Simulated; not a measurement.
## V_Li (site 2) (−1) in a 64-atom cell of Li3VO4 (Pmn2_1)

How does the lattice of Li3VO4 (Pmn2_1) respond to V_Li (site 2) at charge −1, and which states lie at the filling edge? The model is a cell of 64 host atoms with 1 Li taken out.

Main program and level: unnamed code; plane-wave PAW DFT, PBEsol and r2SCAN; relaxation and single points of a defect supercell at fixed charge in a uniform background.

Most raw output is cut from this account.

## 1. The structure

The cell holds 63 atoms: 23 Li, 8 V and 32 O. Cell: a = 9.648 Å, b = 9.648 Å, c = 9.648 Å, α = 98.7°, β = 111.7°, γ = 118.7°. It derives from Li3VO4 (space group Pmn2_1). Nearest the centre at fractional (0.089, 0.255, 0.333): O62 at 1.97 Å, O32 at 1.98 Å, O40 at 1.98 Å, O54 at 1.99 Å, O53 at 2.95 Å, V29 at 3.02 Å, Li5 at 3.04 Å, Li10 at 3.04 Å. The cell carries charge −1.

The host's dielectric constants go in as inputs: (3.25, 3.13, 3.33) for the electrons alone, (6.65, 6.29, 7.70) with the ions, from a response run on this crystal (DFPT, PBEsol) at that run's own cell.

The cell's shortest repeat is 9.6 Å.

## 2. Relaxation, PBEsol

Random displacements of about 0.05 Å break the site symmetry at the start, so that the relaxation can reach a distorted minimum if there is one. Forces are taken at one point at (¼, ¼, ¼). The cell holds 1 electron more than the neutral one, with a uniform background that keeps it neutral on the whole.

qm1.relax/input.yaml reads:

```yaml
crystal:
  lattice:
    - [-6.28601216, 5.41796067, 4.92165736]
    - [6.28601216, -5.41796067, 4.92165736]
    - [6.28601216, 5.41796067, -4.92165736]
  atoms:
    - { symbol: Li, position: [0.33914451, 0.12883353, 0.45779915] }
    - { symbol: Li, position: [0.33914451, 0.62883353, 0.95779915] }
    - { symbol: Li, position: [0.83914451, 0.12883353, 0.95779915] }
    - { symbol: Li, position: [0.83914451, 0.62883353, 0.45779915] }
    - { symbol: Li, position: [0.42103438, 0.38134536, 0.29220085] }
    - { symbol: Li, position: [0.42103438, 0.88134536, 0.79220085] }
    - { symbol: Li, position: [0.92103438, 0.38134536, 0.79220085] }
    - { symbol: Li, position: [0.92103438, 0.88134536, 0.29220085] }
    - { symbol: Li, position: [0.42103438, 0.12883353, 0.03968902] }
    - { symbol: Li, position: [0.42103438, 0.62883353, 0.53968902] }
    - { symbol: Li, position: [0.92103438, 0.12883353, 0.53968902] }
    - { symbol: Li, position: [0.92103438, 0.62883353, 0.03968902] }
    - { symbol: Li, position: [0.33914451, 0.38134536, 0.71031098] }
    - { symbol: Li, position: [0.33914451, 0.88134536, 0.21031098] }
    - { symbol: Li, position: [0.83914451, 0.38134536, 0.21031098] }
    - { symbol: Li, position: [0.83914451, 0.88134536, 0.71031098] }
    - { symbol: Li, position: [0.08861835, 0.75533765, 0.83328069] }
    - { symbol: Li, position: [0.58861835, 0.25533765, 0.83328069] }
    - { symbol: Li, position: [0.58861835, 0.75533765, 0.33328069] }
    - { symbol: Li, position: [0.17205696, 0.25533765, 0.91671931] }
    - { symbol: Li, position: [0.17205696, 0.75533765, 0.41671931] }
    - { symbol: Li, position: [0.67205696, 0.25533765, 0.41671931] }
    - { symbol: Li, position: [0.67205696, 0.75533765, 0.91671931] }
    - { symbol: V, position: [0.08546854, 0.00052658, 0.08494196] }
    - { symbol: V, position: [0.08546854, 0.50052658, 0.58494196] }
    - { symbol: V, position: [0.58546854, 0.00052658, 0.58494196] }
    - { symbol: V, position: [0.58546854, 0.50052658, 0.08494196] }
    - { symbol: V, position: [0.16558462, 0.00052658, 0.66505804] }
    - { symbol: V, position: [0.16558462, 0.50052658, 0.16505804] }
    - { symbol: V, position: [0.66558462, 0.00052658, 0.16505804] }
    - { symbol: V, position: [0.66558462, 0.50052658, 0.66505804] }
    - { symbol: O, position: [0.21519257, 0.1676592, 0.27234663] }
    - { symbol: O, position: [0.21519257, 0.6676592, 0.77234663] }
    - { symbol: O, position: [0.71519257, 0.1676592, 0.77234663] }
    - { symbol: O, position: [0.71519257, 0.6676592, 0.27234663] }
    - { symbol: O, position: [0.41314872, 0.32682811, 0.08632061] }
    - { symbol: O, position: [0.41314872, 0.82682811, 0.58632061] }
    - { symbol: O, position: [0.91314872, 0.32682811, 0.58632061] }
    - { symbol: O, position: [0.91314872, 0.82682811, 0.08632061] }
    - { symbol: O, position: [0.21519257, 0.44284594, 0.54753337] }
    - { symbol: O, position: [0.21519257, 0.94284594, 0.04753337] }
    - { symbol: O, position: [0.71519257, 0.44284594, 0.04753337] }
    - { symbol: O, position: [0.71519257, 0.94284594, 0.54753337] }
    - { symbol: O, position: [0.14531257, 0.44284594, 0.97765337] }
    - { symbol: O, position: [0.14531257, 0.94284594, 0.47765337] }
    - { symbol: O, position: [0.64531257, 0.44284594, 0.47765337] }
    - { symbol: O, position: [0.64531257, 0.94284594, 0.97765337] }
    - { symbol: O, position: [0.14531257, 0.1676592, 0.70246663] }
    - { symbol: O, position: [0.14531257, 0.6676592, 0.20246663] }
    - { symbol: O, position: [0.64531257, 0.1676592, 0.20246663] }
    - { symbol: O, position: [0.64531257, 0.6676592, 0.70246663] }
    - { symbol: O, position: [0.37002561, 0.05452162, 0.81550399] }
    - { symbol: O, position: [0.37002561, 0.55452162, 0.31550399] }
    - { symbol: O, position: [0.87002561, 0.05452162, 0.31550399] }
    - { symbol: O, position: [0.87002561, 0.55452162, 0.81550399] }
    - { symbol: O, position: [0.48901763, 0.05452162, 0.43449601] }
    - { symbol: O, position: [0.48901763, 0.55452162, 0.93449601] }
    - { symbol: O, position: [0.98901763, 0.05452162, 0.93449601] }
    - { symbol: O, position: [0.98901763, 0.55452162, 0.43449601] }
    - { symbol: O, position: [0.49050749, 0.32682811, 0.66367939] }
    - { symbol: O, position: [0.49050749, 0.82682811, 0.16367939] }
    - { symbol: O, position: [0.99050749, 0.32682811, 0.16367939] }
    - { symbol: O, position: [0.99050749, 0.82682811, 0.66367939] }
  host:
    repeats: [1, 1, 1]
    atoms:
      - { symbol: Li, position: [0.33914451, 0.12883353, 0.45779915] }
      - { symbol: Li, position: [0.33914451, 0.62883353, 0.95779915] }
      # ... 62 more atoms of the perfect host
total_charge: -1
basis:
  ecutwfc: 420
  xc_grid: 2
hamiltonian:
  xc: pbesol
kpoints:
  mp_grid: { grid: [1, 1, 1], shift: [0.25, 0.25, 0.25] }
scf:
  occupations: { method: fixed }
  max_iter: 100
output:
  forces: true
  charged_corrections:
    epsilon: [3.25, 3.13, 3.33]
    static_epsilon: [6.65, 6.29, 7.7]
    defect_position: [0.088618, 0.255338, 0.333281]
relax:
  f_tol: 0.02
  max_steps: 80
  random_displacement: { amplitude: 0.05, seed: 4859 }
checkpoint:
  write: "../qm1.relax.run"
  compress: false
  write_wavefunctions: true
  write_every: 100000
```

Launch:

```console
$ dft run input.yaml --threads 4 --pin off --max-ram 7536MiB --backend cpu --events-out ev --progress --plain --runs-dir out
```

Elapsed: 42 s, on 4 threads of Arm Neoverse V1, shared host; peak memory 1.3 GiB; 2.6 min of CPU time.

The steps of the relaxation:

```tsv
step	energy less that of the first step (eV)	largest force component (eV/Å)
1	0.0000	4.5599
2	-1.2478	2.1795
3	-1.6498	0.1226
4	-1.6591	0.0259
5	-1.6598	0.0087
```

The atoms that moved most (Å, from the sites as typed, ahead of the random displacement, the mean shift of all atoms taken out):

```tsv
atom	dx	dy	dz	length
O54	0.000	0.005	-0.195	0.195
O32	-0.150	0.083	0.047	0.178
O40	0.150	0.083	0.047	0.177
O62	0.000	-0.118	0.062	0.133
O61	0.000	-0.066	-0.044	0.080
O41	-0.069	-0.030	-0.005	0.075
O33	0.069	-0.030	-0.005	0.075
Li19	0.000	-0.035	0.040	0.054
```

The largest force component ends at 0.0087 eV/Å, within the tolerance of 0.02 eV/Å. The energy fell by 1.66 eV, counted from the randomly displaced start.

Neighbours of the ideal centre at the end:

```tsv
atom	distance (Å)
O62	2.094
O40	2.159
O32	2.163
O54	2.178
O53	2.975
Li10	2.996
Li5	2.998
Li11	3.013
Li8	3.015
V29	3.059
```

## 3. Single point

Defect states can disperse in a cell of this size, so the energy is taken again at a 2×2×2 shifted mesh, on the relaxed structure. This run also reports how far each state near the gap is spread.

The sampling is now a 2×2×2 shifted mesh.

qm1.point/input.yaml reads:

```yaml
crystal:
  checkpoint: "../qm1.relax.run"
  host: checkpoint
total_charge: -1
basis:
  ecutwfc: 420
  xc_grid: 2
hamiltonian:
  xc: pbesol
kpoints:
  mp_grid: { grid: [2, 2, 2], shift: [0.5, 0.5, 0.5] }
scf:
  occupations: { method: fermi_dirac, width: 0.01 }
  max_iter: 100
output:
  forces: true
  eigenvalues: true
  charged_corrections:
    epsilon: [3.25, 3.13, 3.33]
    static_epsilon: [6.65, 6.29, 7.7]
    defect_position: [0.088618, 0.255338, 0.333281]
  eigenstates: { localisation: true }
  populations: true
  band_densities: [{ bands: [v1, v1] }, { bands: [c1, c1] }]
  write_density: true
  write_potential: true
  volumetric_format: npy
checkpoint:
  read: "../qm1.relax.run"
  write: "../qm1.point.run"
  compress: false
  write_wavefunctions: false
  write_every: 100000
```

The job ended after 42 s (4 threads; peak memory 3.2 GiB; 2.7 min of CPU time).

Under PBEsol at a 2×2×2 shifted mesh the largest force component on this structure is 0.05 eV/Å.

From eigenstates.tsv, first k-point; energies on the run's zero. The participation number counts the atoms that a state is spread over, of 63; bands count from 0.

```tsv
spin	band	energy (eV)	occupation	participation	largest share on	share
both	177	2.838	2.00	17.3	O44	0.11
both	178	2.899	2.00	11.5	O62	0.17
both	179	2.922	2.00	19.3	O40	0.09
both	180	3.032	2.00	14.2	O62	0.14
both	181	3.047	2.00	11.8	O32	0.16
both	182	3.055	2.00	10.1	O62	0.22
both	183	7.005	0.00	6.1	V28	0.34
both	184	7.011	0.00	7.4	V28	0.28
both	185	7.033	0.00	4.9	V31	0.39
both	186	7.039	0.00	4.7	V31	0.33
both	187	7.100	0.00	4.5	V27	0.33
```

Under PBEsol at the first k-point of a 2×2×2 shifted mesh, the highest filled state is spread over 10 of 63 atoms, and the lowest empty one, 3.95 eV above it, is spread over 6 of 63 atoms.

Valence electrons by atom (Löwdin), nearest atoms first, with the excess over far atoms of the same element, which can also hold differences between inequivalent host sites (the log counts sites from 0):

```tsv
atom	distance from the centre (Å)	electrons	excess
O62	2.09	6.733	-0.088
O40	2.16	6.736	-0.086
O32	2.16	6.736	-0.086
O54	2.18	6.742	-0.079
O53	2.98	6.844	0.023
Li10	3.00	2.262	-0.003
Li5	3.00	2.262	-0.003
Li11	3.01	2.261	-0.003
```

Smooth density of the highest filled band in the bc plane at fractional x = 0.089, through the centre, with atoms of Li and V and O within 0.45 Å of it.

Ten steps, logarithmic in the rise over the least value, from '0' (0.000 Å⁻³) to '9' (0.075 Å⁻³), each cell a mean:
```
121221002589720000000245420
121100002589620000000234310
011000002355200000000122100
000000000111000000001000000
000000000000000122210000000
000000000000000244320000000
000110000000000355320001100
001220000000000233210001000
000100000000122111000000000
000000000011233210000000000
000000001233222112100000000
000000002444200012100000100
000000002443201221000001210
000011001332101331000001110
000011001121001111000000000
000000001232100000000000000
011110123555310001110000000
023331235787410134421000000
134432247997300268741000000
134421246874210489841000000
222110124422311367520000001
310000001001110122100000012
310121000001100000000001112
111232000245410000000134321
```
Columns run along b (9.6 Å), rows up along c (9.6 Å). Atoms in or near the plane, at fractional coordinates: Li at (0.75, 0.83), V at (0.00, 0.08), V at (0.50, 0.59), O at (0.44, 0.98), O at (0.94, 0.48), O at (0.17, 0.70), O at (0.67, 0.20).

Smooth density of the lowest empty band in the bc plane at fractional x = 0.089, through the centre, with atoms of Li and V and O within 0.45 Å of it.

Ten steps, logarithmic in the rise over the least value, from '_' (0.00 Å⁻³) to '@' (0.18 Å⁻³), each cell a mean:
```
______________________________________________________
______________________________________________________
______________________________________________________
________....____________________________..____________
______..::::..______________________________......____
..__..--==--..____________________________..::::..____
++--..==++::______________________________..::::::::--
%%==..--==::..______________..________________..--++%%
**--..==++==::____________::::..______________..++@@@@
##++::::----..________..--------..____________==##@@**
**==..__......________..::--::..______________--++====
::..______________________..________________..........
..________________________________________..--========
::..____________________________________..::--==--++==
::..____________________________________..::::::..----
..________________________________________....____....
______________________________________________________
______________________________________________________
______________________________________________________
..____________________________________________________
--..________________________________________________::
--::..____________________..______________________..--
--..______________________________________________..--
::__________________________________________________::
```
Columns run along b (9.6 Å), rows up along c (9.6 Å). Atoms in or near the plane, at fractional coordinates: Li at (0.75, 0.83), V at (0.00, 0.08), V at (0.50, 0.59), O at (0.44, 0.98), O at (0.94, 0.48), O at (0.17, 0.70), O at (0.67, 0.20).

Valence density in the bc plane at fractional x = 0.089, through the centre, with atoms of Li and V and O within 0.45 Å of it. It is the smooth field of the valence electrons, not physical close to the nuclei.

Ten steps, logarithmic in the rise over the least value, from '_' (0 e/Å³) to '@' (14 e/Å³), each cell a mean:
```
::--====--..____..--++**++--..____________..::----::::
..::----::........--****++--..____________....::::....
__........::::....::====--..__________::====....______
__________....____........__________..++%%##::________
______......__________________........++##++........__
....::----::..______________..::::::....::..::----::..
::::==++++==::________......::::--::....__..--======--
==--++****==::______....::======--::..____..--====++++
++--==++++--..______..::**%%%%**--....____..::--==**##
==::::--::..______....==%%@@@@##--....______..::==++**
::......__________..::==##@@%%**--::..______..::------
::..____________....::--==++++====--::..____..--==++==
::________________..::::::::::--====::..__..::++****==
..__________________....__..::------::......::++****==
..__________________________..........::....::--==--::
____________________________________....______......__
____________________......________......______________
........__________..::::::......::----::..____________
..::::::..______..--====--::::::==++++--..________....
------::..______..--==++++++--==**##**==..______..::--
%%**==....______..::--++##**==--++++==--..____..::==##
@@%%++::..______....::++**++--::----::..______..--**@@
@@##==::::..______..::------........________..::--**@@
++======--..____..::--====--..____________..::----==++
```
Columns run along b (9.6 Å), rows up along c (9.6 Å). Atoms in or near the plane, at fractional coordinates: Li at (0.75, 0.83), V at (0.00, 0.08), V at (0.50, 0.59), O at (0.44, 0.98), O at (0.94, 0.48), O at (0.17, 0.70), O at (0.67, 0.20).

## 4. Single point on the relaxed structure, r2SCAN

r2SCAN on the same structure is run to see how far the result rests on the functional, though not on the errors that semilocal functionals share; the sampling changes too, to one point at (¼, ¼, ¼), so differences hold both changes.

The sampling is now one point at (¼, ¼, ¼).

qm1.r2scan/input.yaml reads:

```yaml
crystal:
  checkpoint: "../qm1.relax.run"
  host: checkpoint
total_charge: -1
basis:
  ecutwfc: 500
  xc_grid: 2
hamiltonian:
  xc: r2scan
kpoints:
  mp_grid: { grid: [1, 1, 1], shift: [0.25, 0.25, 0.25] }
scf:
  occupations: { method: fermi_dirac, width: 0.01 }
  max_iter: 100
output:
  forces: true
  eigenvalues: true
  charged_corrections:
    epsilon: [3.25, 3.13, 3.33]
    static_epsilon: [6.65, 6.29, 7.7]
    defect_position: [0.088618, 0.255338, 0.333281]
checkpoint:
  write: "../qm1.r2scan.run"
  compress: false
  write_wavefunctions: false
  write_every: 100000
```

It took 24 s on 4 threads; peak memory 1.6 GiB; 91 s of CPU time.

Under r2SCAN at one point at (¼, ¼, ¼) the largest force component on this structure is 0.08 eV/Å. Filled and empty levels lie 4.32 eV apart, against 3.95 eV under PBEsol at the same k-points.

From the caveats of place-levels on the PBEsol run of this state at a 2×2×2 shifted mesh, each cut to its opening words:

- charge −1: it parts from the run at its places by a charge that spreads by about 3.1 Å along one vector (1.3 Å or more is wide), by its potential at epsilon [3.25, 3.13, [...]
- charge −1: its displacements don't fall off away from the defect: farther atoms stand 0.023 Å off the host's places

## 5. Summary of results

* charge: −1
* total moment: none, the run has no spin polarisation
* energy gained in the first finished relaxation of this state as set up: 1.66 eV, from the randomly displaced start
* largest displacement from the ideal sites (PBEsol): 0.19 Å
* atoms nearest to the centre (PBEsol): O 2.09, O 2.16, O 2.16, O 2.18, O 2.98, Li 3.00, Li 3.00, Li 3.01, Li 3.01 Å
* highest filled state at the first k-point: spread over 10 of 63 atoms
* lowest empty state at the first k-point: 3.95 eV above it, spread over 6 of 63 atoms

At charge −1 the cell relaxes by 1.66 eV from its start (a figure that depends in part on that start) in its first finished relaxation; after the last one (PBEsol) atoms stand up to 0.19 Å from the ideal sites; at the first k-point the highest filled state is spread over 10 of 63 atoms and the lowest empty one lies 3.95 eV above it. place-levels (PBEsol) holds charge −1 at 0 μB, and puts (0/−1) at 0.37 eV above the valence top, with a gap of 4.05 eV. The energy fell by 1.660 eV from the randomly displaced start; against the sites as typed, O54 ends farthest off, by 0.19 Å, once the mean shift is taken out. Against a neutral run at the same places, place-levels reads the difference in charge as wide (3.08 Å where it is widest against the cell, wide from 1.34 Å); the carrier so read can be that of either run. Limits: PBEsol makes the gap too small and tends to spread out bound carriers.

[Logs are printed without paths, hosts, clocks, repeated set-up lines and the standing remarks that a program may print on its own settings, such as how far it seeks lower states.]

[Hosts, paths, dates, database ids (printed as entryN), source tags and the programs' standing remarks are cut or masked in the printed files.]

[A defect's name tells the site on which it was built; relaxed atoms can leave that site.]

[For some hosts the program warned that the k-mesh of the response run may be too coarse for force constants and the static dielectric constant; such warnings are not shown here.]
